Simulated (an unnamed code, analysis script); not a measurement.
# CmBi: anisotropy, cost against accuracy, part 2 of 2

Wanted: the easy axis, the anisotropy energy and the orbital moments of CmBi, with the cost of each level.

unnamed code; PBE with U = 1 eV on Cm f (ortho-atomic projectors), PAW set soft_2.

So far. Step 4 (Collinear start 3: antiferro q=(0,0,1/2) +-): It ends antiferromagnetic, with 6.84 μB on the largest site. Step 6 (Denser mesh): The run ends ferromagnetic, with a net moment of 6.99 μB a cell.

In doubt: an open 5f shell, unless half filled, can sit in one of many states, so energies may not be the lowest and differences between runs may mislead.

### 7. Moments along [001], mesh 4×4×4

Level of this step: unnamed-code DFT on spinors with self-consistent spin-orbit coupling, moments typed along an axis; PBE+U, PAW default (unnamed code).

Spin–orbit coupling ties the moments to the lattice. One self-consistent run is made for each direction, alike in all else.

input.yaml

```yaml
crystal:
  lattice:
    - [0.0, 3.164, 3.164]
    - [3.164, 0.0, 3.164]
    - [3.164, 3.164, 0.0]
  atoms:
    - { symbol: Cm, position: [0.5, 0.5, 0.5], spin: 6.83, spin_axis: [0.0, 0.0, 1.0] }
    - { symbol: Bi, position: [0.0, 0.0, 0.0] }
kpoints:
  mp_grid: { grid: [4, 4, 4] }
hamiltonian:
  xc: pbe
  hubbard:
    projectors: ortho-atomic
    sites: [{ species: Cm, l: f, u_eff: 1.0 }]
scf:
  occupations: { method: fermi_dirac, width: 0.03 }
  max_iter: 120
  convergence: { dr2_threshold: 1.0e-08 }
basis:
  ecutwfc: 420.0
magnetization:
  noncollinear: true
  spin_orbit: true
output:
  hubbard: { sites: [{ species: Cm, l: f }] }
checkpoint:
  read: start
  write: ck
  compress: false
  write_wavefunctions: false
  write_every: 100000
```

Started as:

```bash
$ dft run input.yaml --threads 1 --pin off --max-ram 2048MiB --backend cpu --events-out ev --progress --plain --runs-dir out
```

Numbers of over 12 decimals in the logs are rounded to 6 here.

Output:

```text
Warning: checkpoint.read: spin treatment differs: saved collinear, current noncollinear; the saved charge density seeds this run and the saved magnetisation is carried along the axis that this deck's starting moments share; the saved density holds an absolute magnetisation of 7.2e0 μB; saved orbitals are not carried; the saved PAW projector densities are carried along that axis; the saved DFT+U occupations are carried along that axis
band count auto-derived: 46, from the close of a first SCF at 42 (N_el = 33.0; filled up to band 33; 42 by the electrons, moments and atoms)
[...]
Crystal: 2 atoms, lattice volume = 63.349 Å³
Basis set: ecut = 420 eV, 1243 PW (Γ)
Bands: 42, of which v1, the nominal top of the filled ones, is band 33 counted from 1 (32 counted from 0)
Symmetry: 8 space group operations + 8 with time reversal
[...]
k-points: 13 of 64 (time reversal used)
Projection manifold: j_resolved (fully-relativistic pseudo-atomic orbitals)
[...]
SCF iter   1: F=—  HF=-28746.296701 eV  |F-HF|=—  |Δ(HF+E_count)|=         —  Δρ=1.78e-2  dr2=5.15e-2  dr2_m=4.81e-2  ethr=1.55e-4  |M|=6.83e0 ∫|m|=7.01e0 μB  |m|>n=0.0e0 m-floor=0.0e0 τ_xc=0.0e0 mc-row=0.0e0  β_m=0.30  ⟨swp⟩=1.9  Hψ=3271  notcnv=0
[...]
spin=Noncollinear: Kerker preconditioning applied to the charge; magnetization (m_x, m_y, m_z) channels mix plain (no charge-response kernel on spin).
SCF iter   2: F=—  HF=-28746.344624 eV  |F-HF|=—  |Δ(HF+E_count)|=   4.79e-2  Δρ=1.53e-2  dr2=2.18e-2  dr2_m=3.56e-2  ethr=1.55e-4  |M|=6.80e0 ∫|m|=6.99e0 μB  |m|>n=0.0e0 m-floor=0.0e0 τ_xc=1.7e-3 mc-row=0.0e0  β_m=0.65  ⟨swp⟩=2.3  Hψ=731  notcnv=0
[...]
SCF iter   9: F=-28746.417967 eV  HF=-28746.417967 eV  |F-HF|=2.72e-9  |Δ(HF+E_count)|=   3.42e-9  Δρ=1.98e-6  dr2=3.35e-9  dr2_m=6.00e-10  ethr=3.03e-11  |M|=6.69e0 ∫|m|=6.89e0 μB  |m|>n=0.0e0 m-floor=0.0e0 τ_xc=1.0e-2 mc-row=0.0e0  ⟨swp⟩=1.8  Hψ=1382  notcnv=0
SCF 1, on 42 bands, converged in 9 iterations: F = -28746.417967 eV; the run's SCF on all bands comes behind
[...]
The result of the SCF on 42 bands, without forces or a stress, told ahead of the SCF on all bands, whose result is the run's:
SCF converged after 9 iterations
Magnetization: |M| = 6.6909 μB,  M = (-0.0000, -0.0000, +6.6909) μB
Absolute magnetization: 6.8879 μB (∫|m|, with the PAW one-centre terms)
  site 0: m = (+0.0000, +0.0000, +6.5269) μB, |m| = 6.5269 μB  (R = 1.31 Å)
  site 1: m = (+0.0000, +0.0000, -0.0831) μB, |m| = 0.0831 μB  (R = 1.31 Å)
Free energy (F): -28746.417967 eV
[...]
Internal energy: -28746.415020 eV  (E = F + TS)
E sigma→0 (E₀):  -28746.416494 eV
Entropy (-TS):   -0.002947 eV (-1.473 meV/atom)
Fermi energy:    13.090852 eV
[...]
--- Hubbard shell moments (per corrected site; Tr N, ν in electrons; μ in μ_B) ---
  shell 0: Tr N=7.1389  μ_S=(+0.0000, +0.0000, +6.5040)  μ_L=(-0.0000, +0.0000, +0.2750)  μ=(+0.0000, +0.0000, +6.7791)  ν=0.5413 along (+0.000, +0.000, +1.000)
--- Band table (eV; the first three rows and the last of 13) ---
  k-point 0: bands = [... 29 lower, 12.8350, 13.5811, 13.6686, 13.7046, 13.7973, 13.8386, 14.1578, 14.2590, ... 5 higher]
  k-point 1: bands = [... 29 lower, 11.4505, 11.5304, 12.1208, 12.1642, 13.5806, 13.7531, 13.9319, 14.1321, ... 5 higher]
  k-point 2: bands = [... 29 lower, 10.4674, 10.5773, 11.2153, 11.4304, 13.5338, 13.7622, 13.8662, 14.0822, ... 5 higher]
  k-point 12: bands = [... 29 lower, 11.2377, 11.8698, 12.1085, 12.5980, 12.8014, 13.4645, 13.7917, 13.9342, ... 5 higher]
Bands: 46, of which v1, the nominal top of the filled ones, is band 33 counted from 1 (32 counted from 0)
Projection manifold: j_resolved (fully-relativistic pseudo-atomic orbitals)
[...]
SCF iter   1: F=—  HF=-28746.417970 eV  |F-HF|=—  |Δ(HF+E_count)|=         —  Δρ=2.58e-6  dr2=6.37e-9  dr2_m=8.02e-10  ethr=8.32e-8  |M|=6.69e0 ∫|m|=6.89e0 μB  |m|>n=0.0e0 m-floor=0.0e0 τ_xc=1.0e-2 mc-row=0.0e0  β_m=0.30  ⟨swp⟩=4.3  Hψ=4644  notcnv=0
eigensolver tolerance schedule: the retry pair's looser diagonalisation over-reported the residual by 4310.12 of it (diagonalisation noise at 0.13 of the residual, at the tolerance the schedule requests for it); recorded, not acted on — ethr = c·dr2/N_el stays at c = 1.0e-1
[...]
SCF iter   2: F=—  HF=-28746.417967 eV  |F-HF|=—  |Δ(HF+E_count)|=   2.72e-6  Δρ=1.34e-6  dr2=7.95e-10  dr2_m=2.82e-10  ethr=1.93e-11  |M|=6.69e0 ∫|m|=6.89e0 μB  |m|>n=0.0e0 m-floor=0.0e0 τ_xc=1.0e-2 mc-row=0.0e0  β_m=0.37  ⟨swp⟩=7.1  Hψ=2411  notcnv=0
SCF iter   3: F=-28746.417967 eV  HF=-28746.417967 eV  |F-HF|=3.64e-11  |Δ(HF+E_count)|=  8.00e-11  Δρ=8.78e-7  dr2=3.49e-10  dr2_m=1.25e-10  ethr=2.41e-12  |M|=6.69e0 ∫|m|=6.89e0 μB  |m|>n=0.0e0 m-floor=0.0e0 τ_xc=1.0e-2 mc-row=0.0e0  ⟨swp⟩=1.2  Hψ=1299  notcnv=0
SCF 2 converged in 3 iterations: F = -28746.417967 eV  dr2 = 3.49e-10
SCF converged after 12 iterations (9 of them on 42 bands)
Magnetization: |M| = 6.6909 μB,  M = (+0.0000, -0.0000, +6.6909) μB
Absolute magnetization: 6.8878 μB (∫|m|, with the PAW one-centre terms)
  site 0: m = (-0.0000, -0.0000, +6.5269) μB, |m| = 6.5269 μB  (R = 1.31 Å)
  site 1: m = (-0.0000, -0.0000, -0.0831) μB, |m| = 0.0831 μB  (R = 1.31 Å)
Free energy (F): -28746.417967 eV
[...]
Internal energy: -28746.415020 eV  (E = F + TS)
E sigma→0 (E₀):  -28746.416494 eV
Entropy (-TS):   -0.002947 eV (-1.473 meV/atom)
Fermi energy:    13.090845 eV
[...]
--- Hubbard shell moments (per corrected site; Tr N, ν in electrons; μ in μ_B) ---
  shell 0: Tr N=7.1389  μ_S=(+0.0000, -0.0000, +6.5040)  μ_L=(+0.0000, +0.0000, +0.2750)  μ=(+0.0000, -0.0000, +6.7791)  ν=0.5413 along (+0.000, +0.000, +1.000)
--- Band table (eV; the first three rows and the last of 13) ---
  k-point 0: bands = [... 29 lower, 12.8349, 13.5811, 13.6686, 13.7045, 13.7973, 13.8386, 14.1577, 14.2589, ... 9 higher]
  k-point 1: bands = [... 29 lower, 11.4505, 11.5304, 12.1208, 12.1642, 13.5805, 13.7531, 13.9319, 14.1321, ... 9 higher]
  k-point 2: bands = [... 29 lower, 10.4674, 10.5773, 11.2153, 11.4304, 13.5338, 13.7622, 13.8662, 14.0821, ... 9 higher]
  k-point 12: bands = [... 29 lower, 11.2377, 11.8698, 12.1085, 12.5980, 12.8014, 13.4645, 13.7917, 13.9341, ... 9 higher]
Occupation matrices written to <dir>
--- Occupation matrices: 1 shell (run DFT+U table (ortho-atomic); ε = 1.15e-3) ---
  Cm0 f_5F: site group Oh (m-3m)
  Cm0 f_5F spinor Tr n = 7.1389  λ = 0.003 0.012 0.013 0.015 0.024 0.032 0.063 0.995 0.995 0.995 0.997 0.998 0.998 0.999  [xyz 0.97 (A2u 0.97) E5/2u(1.00) | x(x2-3y2) 0.29 (T2u 0.94) G3/2u(0.99) | z(x2-y2) 0.97 (T2u 0.98) G3/2u(0.74) | xz2 0.43 (T2u 0.89) E5/2u(0.57) | xz2 0.28 (T1u 0.96) E1/2u(0.77) | z3 0.97 (T1u 0.98) G3/2u(0.57) | x(x2-3y2) 0.43 (T1u 0.88) G3/2u(0.88) | 3× z3 0.32 (T1u 0.98) G3/2u(0.72) | 3× z(x2-y2) 0.32 (T2u 0.96) G3/2u(0.66) | xyz 0.95 (A2u 0.95) E5/2u(1.00)]
  Tr n, λ and their labels are of the run-group-symmetrised matrices; stabiliser: 16 of 96 elements of G0×{1,Θ} (closed), max defect 3.7e-15 at τ = 2.4e-4
```

Wall time 23 s (1 thread of Arm Neoverse V2, shared host); peak memory 0.6 GiB.

It ends ferromagnetic, with 6.53 μB on the largest site. The orbital moment of Cm no. 1 has a size of 0.28 μB.

Orbital moment of the d or f shell by atom:

| atom | x (μB) | y (μB) | z (μB) | size |
| --- | --- | --- | --- | --- |
| Cm1 | 0.000 | 0.000 | 0.275 | 0.275 |

### 8. Moments along [110], mesh 4×4×4

input.yaml: that of step 7 with these lines changed.

```diff
@@ -6,3 +6,3 @@
   atoms:
-    - { symbol: Cm, position: [0.5, 0.5, 0.5], spin: 6.83, spin_axis: [0.0, 0.0, 1.0] }
+    - { symbol: Cm, position: [0.5, 0.5, 0.5], spin: 6.83, spin_axis: [0.707107, 0.707107, 0.0] }
     - { symbol: Bi, position: [0.0, 0.0, 0.0] }
```

Output:

```text
[...]
Crystal: 2 atoms, lattice volume = 63.349 Å³
Basis set: ecut = 420 eV, 1243 PW (Γ)
Bands: 42, of which v1, the nominal top of the filled ones, is band 33 counted from 1 (32 counted from 0)
Symmetry: 4 space group operations + 4 with time reversal
[...]
k-points: 18 of 64 (time reversal used)
[...]
k-point 2: bands = [... 29 lower, 10.4541, 10.6129, 11.1611, 11.4684, 13.5370, 13.7125, 13.9885, 14.0356, ... 9 higher]
  k-point 17: bands = [... 29 lower, 11.3521, 11.3576, 12.1047, 12.7778, 13.2523, 13.2561, 13.5984, 13.7583, ... 9 higher]
Occupation matrices written to <dir>
--- Occupation matrices: 1 shell (run DFT+U table (ortho-atomic); ε = 1.24e-3) ---
  Cm0 f_5F: site group Oh (m-3m)
[...]
[key lines of the parts left out:]
SCF converged after 12 iterations (9 of them on 42 bands)
Magnetization: |M| = 6.6783 μB,  M = (+4.7223, +4.7223, +0.0000) μB
Free energy (F): -28746.417221 eV
Fermi energy:    13.075847 eV
```

It took 30 s on 1 thread; peak memory 0.63 GiB.

It ends ferromagnetic, with 6.52 μB on the largest site. The orbital moment of Cm no. 1 has a size of 0.28 μB.

### 9. Moments along [111], mesh 4×4×4

input.yaml: that of step 8 with these lines changed.

```diff
@@ -6,3 +6,3 @@
   atoms:
-    - { symbol: Cm, position: [0.5, 0.5, 0.5], spin: 6.83, spin_axis: [0.707107, 0.707107, 0.0] }
+    - { symbol: Cm, position: [0.5, 0.5, 0.5], spin: 6.83, spin_axis: [0.57735, 0.57735, 0.57735] }
     - { symbol: Bi, position: [0.0, 0.0, 0.0] }
```

Output:

```text
[...]
Crystal: 2 atoms, lattice volume = 63.349 Å³
Basis set: ecut = 420 eV, 1243 PW (Γ)
Bands: 42, of which v1, the nominal top of the filled ones, is band 33 counted from 1 (32 counted from 0)
Symmetry: 6 space group operations + 6 with time reversal
[...]
k-points: 13 of 64 (time reversal used)
[...]
k-point 2: bands = [... 29 lower, 10.4855, 10.5524, 11.2685, 11.3875, 13.5936, 13.6851, 13.9041, 14.0815, ... 9 higher]
  k-point 12: bands = [... 29 lower, 10.4453, 10.6459, 11.1129, 11.4983, 13.5251, 13.7242, 13.9269, 14.2215, ... 9 higher]
Occupation matrices written to <dir>
--- Occupation matrices: 1 shell (run DFT+U table (ortho-atomic); ε = 2.60e-3) ---
  Cm0 f_5F: site group Oh (m-3m)
[...]
[key lines of the parts left out:]
SCF converged after 12 iterations (9 of them on 42 bands)
Magnetization: |M| = 6.6721 μB,  M = (+3.8521, +3.8521, +3.8521) μB
Free energy (F): -28746.415663 eV
Fermi energy:    13.044877 eV
```

Wall time 23 s (1 thread); peak memory 0.6 GiB.

It ends ferromagnetic, with 6.52 μB on the largest site. The orbital moment of Cm no. 1 has a size of 0.28 μB.

### 10. Moments along [001], mesh 5×5×5

The anisotropy is a small difference of large sums over k, so the mesh is changed to 5×5×5.

input.yaml: that of step 9 with these lines changed.

```diff
@@ -6,6 +6,6 @@
   atoms:
-    - { symbol: Cm, position: [0.5, 0.5, 0.5], spin: 6.83, spin_axis: [0.57735, 0.57735, 0.57735] }
+    - { symbol: Cm, position: [0.5, 0.5, 0.5], spin: 6.83, spin_axis: [0.0, 0.0, 1.0] }
     - { symbol: Bi, position: [0.0, 0.0, 0.0] }
 kpoints:
-  mp_grid: { grid: [4, 4, 4] }
+  mp_grid: { grid: [5, 5, 5] }
 hamiltonian:
```

Output:

```text
[...]
Crystal: 2 atoms, lattice volume = 63.349 Å³
Basis set: ecut = 420 eV, 1243 PW (Γ)
Bands: 42, of which v1, the nominal top of the filled ones, is band 33 counted from 1 (32 counted from 0)
Symmetry: 8 space group operations + 8 with time reversal
[...]
k-points: 18 of 125 (time reversal used)
[...]
k-point 2: bands = [... 29 lower, 10.6654, 10.7253, 11.3668, 11.5543, 13.5257, 13.7306, 13.8572, 14.0775, ... 9 higher]
  k-point 17: bands = [... 29 lower, 10.5374, 10.6868, 11.8839, 11.9447, 13.3230, 13.3526, 13.7677, 13.9316, ... 9 higher]
Occupation matrices written to <dir>
--- Occupation matrices: 1 shell (run DFT+U table (ortho-atomic); ε = 1.04e-3) ---
  Cm0 f_5F: site group Oh (m-3m)
[...]
[key lines of the parts left out:]
SCF converged after 12 iterations (9 of them on 42 bands)
Magnetization: |M| = 6.6737 μB,  M = (-0.0000, +0.0000, +6.6737) μB
Free energy (F): -28746.435164 eV
Fermi energy:    13.121066 eV
```

The job ended after 30 s (1 thread; peak memory 0.63 GiB).

It ends ferromagnetic, with 6.52 μB on the largest site. The orbital moment of Cm no. 1 has a size of 0.26 μB.

The spin–orbit runs not shown (2) differ from those above in the direction alone.

### 11. Spin and orbital moments

Atoms are numbered from 1 in the order of the input (the log counts from 0); those that repeat these sizes, with either sign, are left out. Spin and orbital moments of the d and f shells:

| method | basis | mesh | direction | atom | shell spin along it (μB) | orbital moment along it (μB) |
| --- | --- | --- | --- | --- | --- | --- |
| self-consistent | PAW | 4x4x4 | [001] | Cm no. 1 | 6.504 | 0.275 |
| self-consistent | PAW | 4x4x4 | [110] | Cm no. 1 | 6.502 | 0.2788 |
| self-consistent | PAW | 4x4x4 | [111] | Cm no. 1 | 6.502 | 0.2777 |
| self-consistent | PAW | 5x5x5 | [001] | Cm no. 1 | 6.509 | 0.2643 |
| self-consistent | PAW | 5x5x5 | [110] | Cm no. 1 | 6.508 | 0.2632 |
| self-consistent | PAW | 5x5x5 | [111] | Cm no. 1 | 6.508 | 0.2603 |

### 12. What came out

```
shell spin of Cm no. 1, moments [001]                    : 6.51 μB
orbital moment of Cm no. 1 along its axis, moments [001] : 0.264 μB
```

In words: On Cm no. 1 the orbital moment is parallel to the spin and runs from 0.26 to 0.28 μB over directions and meshes. Energy differences between runs with 5f moments are listed as in doubt for this program, so their energies are not subtracted and no easy axis is named. The runs on the finest mesh spread over 1.1 meV a cell. Only this order was carried on, and the real compound can order otherwise.

[Logs and program files are shortened in this print: banners, set-up blocks, solver, clock and traceback lines can be left out without a mark of their own.]

[Logs are printed without paths, hosts, clocks, repeated set-up lines and the standing remarks that a program may print on its own settings, such as how far it seeks lower states.]

[Hosts, paths, dates, database ids (printed as entryN), source tags and the programs' standing remarks are cut or masked in the printed files.]
